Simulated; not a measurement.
# SiO2 (P3_221): H_O, q = +1

Aim: the structure, spin and electronic states of H_O in SiO2 (P3_221) with charge +1. The model is a cell of 72 host atoms with 1 O taken out and 1 H put in.

Method: plane-wave PAW DFT, PBEsol; relaxation and single points of a defect supercell at fixed charge in a uniform background.

### 1. Set-up

The cell holds 72 atoms: 24 Si, 47 O and 1 H. Cell: a = 9.896 Å, b = 9.896 Å, c = 10.882 Å, α = 90.0°, β = 90.0°, γ = 120.0°. It derives from SiO2 (space group P3_221). Nearest the centre at fractional (0.294, 0.427, 0.441): H5 at 0.00 Å, Si11 at 1.62 Å, Si21 at 1.62 Å, O17 at 2.63 Å, O25 at 2.64 Å, O7 at 2.64 Å, O27 at 2.65 Å, O15 at 2.67 Å. The cell carries charge +1.

Screening for the image-charge correction: ε∞ = (2.49, 2.49, 2.52), ε0 = (4.62, 4.62, 4.85), from a response run on this crystal (DFPT, PBEsol) at that run's own cell.

The cell's shortest repeat is 9.9 Å.

### 2. Geometry, PBEsol

Each atom starts 0.05 Å or so off its site in a random direction. Forces are taken at one point at (¼, ¼, ¼). The cell holds 1 electron fewer than the neutral one, with a uniform background that keeps it neutral on the whole.

File qp1.relax/input.yaml:

```yaml
crystal:
  lattice:
    - [9.89597334, 0.0, 0.0]
    - [-4.94798667, 8.57016431, 0.0]
    - [0.0, 0.0, 10.88247842]
  atoms:
    - { symbol: Si, position: [0.0, 0.23518716, 0.16666667] }
    - { symbol: Si, position: [0.26481284, 0.26481284, 0.0] }
    - { symbol: Si, position: [0.23518716, 0.0, 0.33333333] }
    - { symbol: O, position: [0.0728039, 0.36653248, 0.27390324] }
    - { symbol: H, position: [0.29372858, 0.4271961, 0.44056991] }
    - { symbol: O, position: [0.13346752, 0.20627142, 0.10723658] }
    - { symbol: O, position: [0.20627142, 0.13346752, 0.39276342] }
    - { symbol: O, position: [0.4271961, 0.29372858, 0.05943009] }
    - { symbol: O, position: [0.36653248, 0.0728039, 0.22609676] }
    - { symbol: Si, position: [0.0, 0.23518716, 0.66666667] }
    - { symbol: Si, position: [0.26481284, 0.26481284, 0.5] }
    - { symbol: Si, position: [0.23518716, 0.0, 0.83333333] }
    - { symbol: O, position: [0.0728039, 0.36653248, 0.77390324] }
    - { symbol: O, position: [0.29372858, 0.4271961, 0.94056991] }
    - { symbol: O, position: [0.13346752, 0.20627142, 0.60723658] }
    - { symbol: O, position: [0.20627142, 0.13346752, 0.89276342] }
    - { symbol: O, position: [0.4271961, 0.29372858, 0.55943009] }
    - { symbol: O, position: [0.36653248, 0.0728039, 0.72609676] }
    - { symbol: Si, position: [0.0, 0.73518716, 0.16666667] }
    - { symbol: Si, position: [0.26481284, 0.76481284, 0.0] }
    - { symbol: Si, position: [0.23518716, 0.5, 0.33333333] }
    - { symbol: O, position: [0.0728039, 0.86653248, 0.27390324] }
    - { symbol: O, position: [0.29372858, 0.9271961, 0.44056991] }
    - { symbol: O, position: [0.13346752, 0.70627142, 0.10723658] }
    - { symbol: O, position: [0.20627142, 0.63346752, 0.39276342] }
    - { symbol: O, position: [0.4271961, 0.79372858, 0.05943009] }
    - { symbol: O, position: [0.36653248, 0.5728039, 0.22609676] }
    - { symbol: Si, position: [0.0, 0.73518716, 0.66666667] }
    - { symbol: Si, position: [0.26481284, 0.76481284, 0.5] }
    - { symbol: Si, position: [0.23518716, 0.5, 0.83333333] }
    - { symbol: O, position: [0.0728039, 0.86653248, 0.77390324] }
    - { symbol: O, position: [0.29372858, 0.9271961, 0.94056991] }
    - { symbol: O, position: [0.13346752, 0.70627142, 0.60723658] }
    - { symbol: O, position: [0.20627142, 0.63346752, 0.89276342] }
    - { symbol: O, position: [0.4271961, 0.79372858, 0.55943009] }
    - { symbol: O, position: [0.36653248, 0.5728039, 0.72609676] }
    - { symbol: Si, position: [0.5, 0.23518716, 0.16666667] }
    - { symbol: Si, position: [0.76481284, 0.26481284, 0.0] }
    - { symbol: Si, position: [0.73518716, 0.0, 0.33333333] }
    - { symbol: O, position: [0.5728039, 0.36653248, 0.27390324] }
    - { symbol: O, position: [0.79372858, 0.4271961, 0.44056991] }
    - { symbol: O, position: [0.63346752, 0.20627142, 0.10723658] }
    - { symbol: O, position: [0.70627142, 0.13346752, 0.39276342] }
    - { symbol: O, position: [0.9271961, 0.29372858, 0.05943009] }
    - { symbol: O, position: [0.86653248, 0.0728039, 0.22609676] }
    - { symbol: Si, position: [0.5, 0.23518716, 0.66666667] }
    - { symbol: Si, position: [0.76481284, 0.26481284, 0.5] }
    - { symbol: Si, position: [0.73518716, 0.0, 0.83333333] }
    - { symbol: O, position: [0.5728039, 0.36653248, 0.77390324] }
    - { symbol: O, position: [0.79372858, 0.4271961, 0.94056991] }
    - { symbol: O, position: [0.63346752, 0.20627142, 0.60723658] }
    - { symbol: O, position: [0.70627142, 0.13346752, 0.89276342] }
    - { symbol: O, position: [0.9271961, 0.29372858, 0.55943009] }
    - { symbol: O, position: [0.86653248, 0.0728039, 0.72609676] }
    - { symbol: Si, position: [0.5, 0.73518716, 0.16666667] }
    - { symbol: Si, position: [0.76481284, 0.76481284, 0.0] }
    - { symbol: Si, position: [0.73518716, 0.5, 0.33333333] }
    - { symbol: O, position: [0.5728039, 0.86653248, 0.27390324] }
    - { symbol: O, position: [0.79372858, 0.9271961, 0.44056991] }
    - { symbol: O, position: [0.63346752, 0.70627142, 0.10723658] }
    - { symbol: O, position: [0.70627142, 0.63346752, 0.39276342] }
    - { symbol: O, position: [0.9271961, 0.79372858, 0.05943009] }
    - { symbol: O, position: [0.86653248, 0.5728039, 0.22609676] }
    - { symbol: Si, position: [0.5, 0.73518716, 0.66666667] }
    - { symbol: Si, position: [0.76481284, 0.76481284, 0.5] }
    - { symbol: Si, position: [0.73518716, 0.5, 0.83333333] }
    - { symbol: O, position: [0.5728039, 0.86653248, 0.77390324] }
    - { symbol: O, position: [0.79372858, 0.9271961, 0.94056991] }
    - { symbol: O, position: [0.63346752, 0.70627142, 0.60723658] }
    - { symbol: O, position: [0.70627142, 0.63346752, 0.89276342] }
    - { symbol: O, position: [0.9271961, 0.79372858, 0.55943009] }
    - { symbol: O, position: [0.86653248, 0.5728039, 0.72609676] }
  host:
    repeats: [2, 2, 2]
    atoms:
      - { symbol: Si, position: [0.0, 0.47037431, 0.33333333] }
      - { symbol: Si, position: [0.52962569, 0.52962569, 0.0] }
      # ... 7 more atoms of the perfect host
total_charge: 1
basis:
  ecutwfc: 420
  xc_grid: 2
hamiltonian:
  xc: pbesol
kpoints:
  mp_grid: { grid: [1, 1, 1], shift: [0.25, 0.25, 0.25] }
scf:
  occupations: { method: fixed }
  max_iter: 80
output:
  forces: true
  charged_corrections:
    epsilon: [2.49, 2.49, 2.52]
    static_epsilon: [4.62, 4.62, 4.85]
    defect_position: [0.293451, 0.427731, 0.440576]
relax:
  f_tol: 0.02
  max_steps: 80
  random_displacement: { amplitude: 0.05, seed: 2071 }
checkpoint:
  write: "../qp1.relax.run"
  compress: false
  write_wavefunctions: true
  write_every: 100000
```

Command:

```console
$ dft run input.yaml --threads 8 --pin off --max-ram 22609MiB --backend cpu --events-out ev --progress --plain --runs-dir out
```

Numbers of over 12 decimals in the logs are rounded to 6 here.

The log of the run:

```text
[... repeated set-up lines and file paths are left out, and long positions are rounded to six places ...]
Engine: dft, aarch64-unknown-linux-gnu
Pseudopotentials: kind: paw
Pseudopotential: Si, paw, valence charge 4, recommended cutoff 420 eV (normal), Si.paw
Pseudopotential: O, paw, valence charge 6, recommended cutoff 420 eV (normal), O.paw
Pseudopotential: H, paw, valence charge 1, recommended cutoff 420 eV (normal), H.paw
Functional definition: PBEsol
  exchange = pbesol_x
  correlation = pbesol_c
Crystal: 72 atoms, lattice volume = 922.944 Å³
Basis set: ecut = 420 eV, 18049 PW (Γ), exchange–correlation on 144×144×150 points (8 copies of the dense FFT grid, shifted against one another)
Bands: 261, of which v1, the nominal top of the filled ones, is band 189 counted from 1 (188 counted from 0)
Symmetry: 1 space group operations
k-points: 1
Non-local potential: Si, projectors of the file, l = 0: 2, l = 1: 2, l = 2: 2
Non-local potential: O, projectors of the file, l = 0: 2, l = 1: 2, l = 2: 1
Non-local potential: H, projectors of the file, l = 0: 2, l = 1: 1
PAW form: soft (Blöchl's): semilocal exchange-correlation on the pseudo side does not see the compensation charge
PAW frozen core: Si, regenerated for the run's functional, and the local potential with it (the file was generated under x = pbe(κ = 0.804, μ = 0.219515), c = pbe(β = 0.066725))
PAW frozen core: O, regenerated for the run's functional, and the local potential with it (the file was generated under x = pbe(κ = 0.804, μ = 0.219515), c = pbe(β = 0.066725))
PAW one-centre angular grid: Si, 110 points (default); XC on 64 Gauss nodes
PAW one-centre angular grid: O, 110 points (default); XC on 64 Gauss nodes
PAW one-centre angular grid: H, 110 points (default); XC on 64 Gauss nodes
Initial density: superposition of atomic densities (neutral atoms scaled as one to the charged cell's electrons: chi_scale 0, normalization atom), corrected by the library's trained network
Initial wavefunctions: pseudopotential atomic-orbital guess
Functional: x = pbesol(κ = 0.804, μ = 0.123457), c = pbesol(β = 0.046)
SCF iter   1: F=—  HF=-41373.041740 eV  |F-HF|=—  |Δ(HF+E_count)|=         —  Δρ=7.26e-3  dr2=6.72e-1  ethr=1.77e-3  ⟨swp⟩=5.0  Hψ=951  notcnv=0  defer=69
preconditioner: auto → Resta (q_TF=auto, 2.351 Å⁻¹)  ε∞=3.1  [insulator: Δε(μ)=3.897 eV  Ē_g=16.531 eV  n_scr=212 (ndim 8)  ℏωp=23.8 eV  f_vac=0.113  ε∞_Penn≈3.1]
SCF iter   2: F=—  HF=-41372.854361 eV  |F-HF|=—  |Δ(HF+E_count)|=   1.87e-1  Δρ=2.04e-3  dr2=1.27e-1  ethr=1.78e-4  ⟨swp⟩=3.0  Hψ=415  notcnv=0  defer=70
SCF iter   3: F=—  HF=-41372.813789 eV  |F-HF|=—  |Δ(HF+E_count)|=   4.06e-2  Δρ=1.15e-3  dr2=2.45e-2  ethr=3.37e-5  ⟨swp⟩=4.0  Hψ=343  notcnv=0  defer=70
SCF iter   4: F=—  HF=-41372.805173 eV  |F-HF|=—  |Δ(HF+E_count)|=   8.62e-3  Δρ=4.26e-4  dr2=1.64e-3  ethr=6.49e-6  ⟨swp⟩=4.0  Hψ=343  notcnv=0  defer=70
SCF iter   5: F=—  HF=-41372.804046 eV  |F-HF|=—  |Δ(HF+E_count)|=   1.13e-3  Δρ=2.70e-4  dr2=5.16e-4  ethr=4.35e-7  ⟨swp⟩=2.0  Hψ=460  notcnv=0  defer=70
SCF iter   6: F=—  HF=-41372.803948 eV  |F-HF|=—  |Δ(HF+E_count)|=   9.78e-5  Δρ=5.82e-5  dr2=2.90e-5  ethr=1.37e-7  ⟨swp⟩=2.0  Hψ=382  notcnv=0  defer=70
SCF iter   7: F=-41372.803966 eV  HF=-41372.803965 eV  |F-HF|=7.26e-7  |Δ(HF+E_count)|=   1.76e-5  Δρ=1.74e-5  dr2=2.57e-6  ethr=2.65e-9  ⟨swp⟩=4.0  Hψ=785  notcnv=0
SCF 1 converged in 7 iterations: F = -41372.803966 eV  dr2 = 2.57e-6
  greatest PAW one-centre occupation: 0.866 electrons in one spin orbital (limit 2), on the O atom at site 14 (counted from 0), in its partial waves of l = 0
relax step   1: F+E_penalty+E_count = -41372.80396605 eV  Δ(F+E_penalty+E_count) = +0.000e0 eV  max|allowed force component| = 3.521e0 eV/Å  Δτ_max = 0.0000 Å  (7 SCF iters, dr2 threshold 1.00e-5 eV, accepted)
[... the SCF cycles and remarks between the steps are left out from here to the last step ...]
relax step   2: F+E_penalty+E_count = -41374.38767390 eV  Δ(F+E_penalty+E_count) = -1.584e0 eV  max|allowed force component| = 2.138e0 eV/Å  Δτ_max = 0.0593 Å  (5 SCF iters, dr2 threshold 1.00e-4 eV, accepted)
relax step   3: F+E_penalty+E_count = -41375.56971155 eV  Δ(F+E_penalty+E_count) = -1.182e0 eV  max|allowed force component| = 5.772e-1 eV/Å  Δτ_max = 0.2000 Å  (6 SCF iters, dr2 threshold 1.00e-4 eV, accepted)
relax step   4: F+E_penalty+E_count = -41375.62163484 eV  Δ(F+E_penalty+E_count) = -5.192e-2 eV  max|allowed force component| = 1.409e-1 eV/Å  Δτ_max = 0.0312 Å  (5 SCF iters, dr2 threshold 2.43e-5 eV, accepted)
relax step   5: F+E_penalty+E_count = -41375.62825019 eV  Δ(F+E_penalty+E_count) = -6.615e-3 eV  max|allowed force component| = 1.066e-1 eV/Å  Δτ_max = 0.0246 Å  (5 SCF iters, dr2 threshold 1.24e-6 eV, accepted)
relax step   6: F+E_penalty+E_count = -41375.55266167 eV  Δ(F+E_penalty+E_count) = +7.559e-2 eV  max|allowed force component| = 4.849e-1 eV/Å  Δτ_max = 0.1476 Å  (8 SCF iters, dr2 threshold 7.11e-7 eV, rejected (line search))
relax step   7: F+E_penalty+E_count = -41375.64134982 eV  Δ(F+E_penalty+E_count) = -1.310e-2 eV  max|allowed force component| = 4.693e-2 eV/Å  Δτ_max = 0.0391 Å  (9 SCF iters, accepted)
relax step   8: F+E_penalty+E_count = -41375.64246025 eV  Δ(F+E_penalty+E_count) = -1.110e-3 eV  max|allowed force component| = 1.347e-2 eV/Å  Δτ_max = 0.0208 Å  (6 SCF iters, dr2 threshold 4.26e-7 eV, accepted)
iter 1 solved again at ethr=1.04e-10 eV; its pass at ethr=3.10e-3 eV (dr2=3.95e-7 eV) is discarded
SCF iter   1: F=—  HF=-41375.642543 eV  |F-HF|=—  |Δ(HF+E_count)|=         —  Δρ=6.99e-6  dr2=3.94e-7  ethr=1.04e-10  ⟨swp⟩=1.0  Hψ=595  notcnv=0  defer=65
SCF iter   2: F=-41375.642460 eV  HF=-41375.642460 eV  |F-HF|=4.33e-8  |Δ(HF+E_count)|=   8.30e-5  Δρ=2.67e-6  dr2=7.55e-8  ethr=2.65e-11  ⟨swp⟩=3.0  Hψ=924  notcnv=0
SCF 9 converged in 2 iterations: F = -41375.642460 eV  dr2 = 7.55e-8
relax step   9: F+E_penalty+E_count = -41375.64246041 eV  Δ(F+E_penalty+E_count) = -1.552e-7 eV  max|allowed force component| = 1.348e-2 eV/Å  Δτ_max = 0.0000 Å  (2 SCF iters, accepted)
NSCF: frozen V_eff on 1 k-points
the band table was solved once a step of the walk had ended and its energy, with any forces and stress, was formed, with the checks that follow a solve (1402 applications of the Hamiltonian). They found nothing against the state; [...]
SCF converged after 2 iterations
Free energy (F): -41375.642460 eV
Harris-Foulkes:  -41375.642460 eV  (|F-HF|=4.33e-8)
Internal energy: -41375.642460 eV  (E = F + TS)
E sigma→0 (E₀):  -41375.642460 eV
Fermi energy:    2.230870 eV
--- Per-component energies (eV) ---
  E_band       = -1720.546759
  E_kinetic    = 9436.398043
  E_local      = -23480.237127  (includes V_loc(G=0)·N_el)
  E_nonlocal   = 2853.181152
  E_hartree    = 8409.010420
  E_xc         = -4760.907105
  E_vxc        = -5550.152977  (∫ρ·V_xc dr)
  E_paw        = -19186.427019  (= ΣΔE_a)
  E_vpaw       = -1797.875891  (= ΣTr[D̂ρ^β])
  E_aug_tail   = 0.120489  (compensation charges beyond the density's cutoff)
  E_ewald      = -14649.197300
  E_core_change = 2.415987  (= ΣΔE_core)
  E_smearing   = -0.000000  (= −TS)
  E_closure    = -0.000000  (closes the sum)
  E_deformation_potential = 11.621206  (in the stress; not in F)
  Σ components = -41375.642460   (vs F -41375.642460, Δ=0.00e0)
--- Forces (eV/Å), atoms counted from 1 ---
  atom   1  Si    -0.00063086     0.00372949     0.00481795
  atom   2  Si    -0.00072137    -0.00428358     0.00149034
  [... 1 atom left out ...]
  atom   4  O     -0.00801819    -0.00426161    -0.00477664
  atom   5  H     -0.00138410    -0.00103102    -0.00376959
  [... 1 atom left out ...]
  atom   7  O      0.00004150     0.00143541    -0.00462217
  [... 3 atoms left out ...]
  atom  11  Si    -0.00517417    -0.00859672     0.01270523
  [... 3 atoms left out ...]
  atom  15  O     -0.00129657     0.00352815    -0.00397756
  [... 1 atom left out ...]
  atom  17  O     -0.00969843     0.00947558    -0.01348222
  [... 3 atoms left out ...]
  atom  21  Si    -0.00042421     0.01011976     0.00664578
  [... 3 atoms left out ...]
  atom  25  O      0.00668503    -0.00332355    -0.00205457
  [... 1 atom left out ...]
  atom  27  O      0.00483136    -0.00327791    -0.00282184
  [... 8 atoms left out ...]
  atom  36  O      0.00124439     0.00139421    -0.00072811
  [... 36 atoms left out ...]
  max |Σ_I F_I| component: 4.21e-5 eV/Å
--- Charged-cell corrections in eV (Makov–Payne, q = +1.000 e, ε = [4.620, 4.620, 4.850]) ---
  F (periodic)     = -41375.642460  (uncorrected; the corrections below are reported, never added to it)
  E_corr1          = +0.447357  (monopole, q²α_M/2ε̄L, of the cell on which ε is isotropic)
  F Makov-Payne    = -41375.195104  (F + E_corr1; no measured alignment; for a localised charge, not one spread in a band: unchecked)
  no potential alignment in this run, which stands beside a crystal: run the host's input off dft write-host-input, and read the two finished runs by dft place-levels (neither reads a slab, a wire or a sheet, whose cell leaves a vacuum)
--- Band table (eV) ---
  k-point 0: bands = ["-16.9684", "-16.8809", "-16.7306", "-16.6522", [... 253 left out ...] "13.8304", "13.9344", "13.9722", "14.0171"]
--- Relaxed structure (9 steps of the walk, 8 accepted, 0 SCFs on fresh bases) ---
  F+E_penalty+E_count = -41375.64246041 eV   max|allowed force component| = 1.348e-2 eV/Å
  atoms:
    - { symbol: Si, position: [-0.001664, 0.229667, 0.165120] }
    - { symbol: Si, position: [0.265646, 0.265642, -0.001487] }
    [... 1 atom left out ...]
    - { symbol: O, position: [0.074420, 0.356476, 0.279216] }
    - { symbol: H, position: [0.294385, 0.413497, 0.429188] }
    [... 1 atom left out ...]
    - { symbol: O, position: [0.209167, 0.130950, 0.391430] }
    [... 3 atoms left out ...]
    - { symbol: Si, position: [0.262388, 0.253568, 0.501215] }
    [... 3 atoms left out ...]
    - { symbol: O, position: [0.130142, 0.218693, 0.598977] }
    [... 1 atom left out ...]
    - { symbol: O, position: [0.427436, 0.302096, 0.561529] }
    [... 3 atoms left out ...]
    - { symbol: Si, position: [0.233463, 0.499836, 0.326281] }
    [... 3 atoms left out ...]
    - { symbol: O, position: [0.211248, 0.618237, 0.409866] }
    [... 1 atom left out ...]
    - { symbol: O, position: [0.372185, 0.571023, 0.229011] }
    [... 8 atoms left out ...]
    - { symbol: O, position: [0.366668, 0.574417, 0.724816] }
    [... 36 atoms left out ...]
```

The job ended after 2.6 min (8 threads of Arm Neoverse V2, shared host; peak memory 1.6 GiB; 7.3 min of CPU time).

Relaxation path:

```csv
step,energy less that of the first step (eV),largest force component (eV/Å)
1,0.0000,3.5210
2,-1.5837,2.1376
3,-2.7657,0.5772
4,-2.8177,0.1409
5,-2.8243,0.1066
6,-2.7487,0.4849
7,-2.8374,0.0469
8,-2.8385,0.0135
9,-2.8385,0.0135
```

Relaxation step 6 was tried and not accepted.

The atoms that moved most (Å, from the sites as typed, ahead of the random displacement, the mean shift of all atoms taken out):

```csv
atom,dx,dy,dz,length
O25,0.124,-0.136,0.184,0.261
H5,0.074,-0.123,-0.126,0.191
O15,-0.095,0.101,-0.092,0.166
O4,0.065,-0.092,0.056,0.126
O23,0.026,-0.086,-0.075,0.117
Si11,0.031,-0.102,0.012,0.107
O53,-0.077,0.053,0.024,0.097
Si10,-0.076,0.044,0.005,0.088
```

The largest force component ends at 0.0135 eV/Å, within the tolerance of 0.02 eV/Å. The energy fell by 2.84 eV, counted from the randomly displaced start.

Neighbours of H5 at the end:

```csv
atom,distance (Å)
Si11,1.649
Si21,1.692
O7,2.518
O17,2.545
O4,2.548
O25,2.548
O27,2.563
O15,2.577
```

(Part 1 of 2 ends here.)

[Logs are printed without paths, hosts, clocks, repeated set-up lines and the standing remarks that a program may print on its own settings, such as how far it seeks lower states.]

[Hosts, paths, dates, database ids (printed as entryN), source tags and the programs' standing remarks are cut or masked in the printed files.]

[A defect's name tells the site on which it was built; relaxed atoms can leave that site.]

[For some hosts the program warned that the k-mesh of the response run may be too coarse for force constants and the static dielectric constant; such warnings are not shown here.]
